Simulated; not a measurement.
Records of electronic-structure calculations.

```xyz
6
Lattice="4.992 0.000 0.000 -2.496 4.324 0.000 0.000 0.000 3.940" Properties=species:S:1:pos:R:3 pbc="T T T" subject="Collinear magnetic orders of LaCuNi4" method="PBE; plane-wave spin-polarised DFT, collinear, default PAW files, self-consistent single point (and 1 further level or step)" program="unnamed code" settings_of_one_run="cutoff 420 eV, 8×8×8 k-mesh, Fermi-Dirac occupations, smearing width 0.15 eV, start orbitals atoms, PAW set soft 2" cost="2 runs, 2.5 min in all on 4 threads of Arm Neoverse V1, shared host (the runs of this entry)" notes="The program’s warnings: seeded moment not kept. Functional: PBE. The cell is a computed entry of a database, at its computed volume; whether it is the phase that this substance takes at low temperature was not checked, so the results belong to this structure alone." lowest_state_found="non-magnetic" starts_that_kept_a_moment="0 of 2"
La    2.496    1.441    0.000
Cu    0.000    0.000    0.000
Ni    0.000    2.882    0.000
Ni    1.241    3.599    1.970
Ni   -1.241    3.599    1.970
Ni    0.000    1.450    1.970
```

[Logs and program files are shortened in this print: banners, set-up blocks, solver, clock and traceback lines can be left out without a mark of their own.]

[Logs are printed without paths, hosts, clocks, repeated set-up lines and the standing remarks that a program may print on its own settings, such as how far it seeks lower states.]

[Hosts, paths, dates, database ids (printed as entryN), source tags and the programs' standing remarks are cut or masked in the printed files.]

[Where a cell is said to come from a database of computed structures, the database is the Materials Project.]
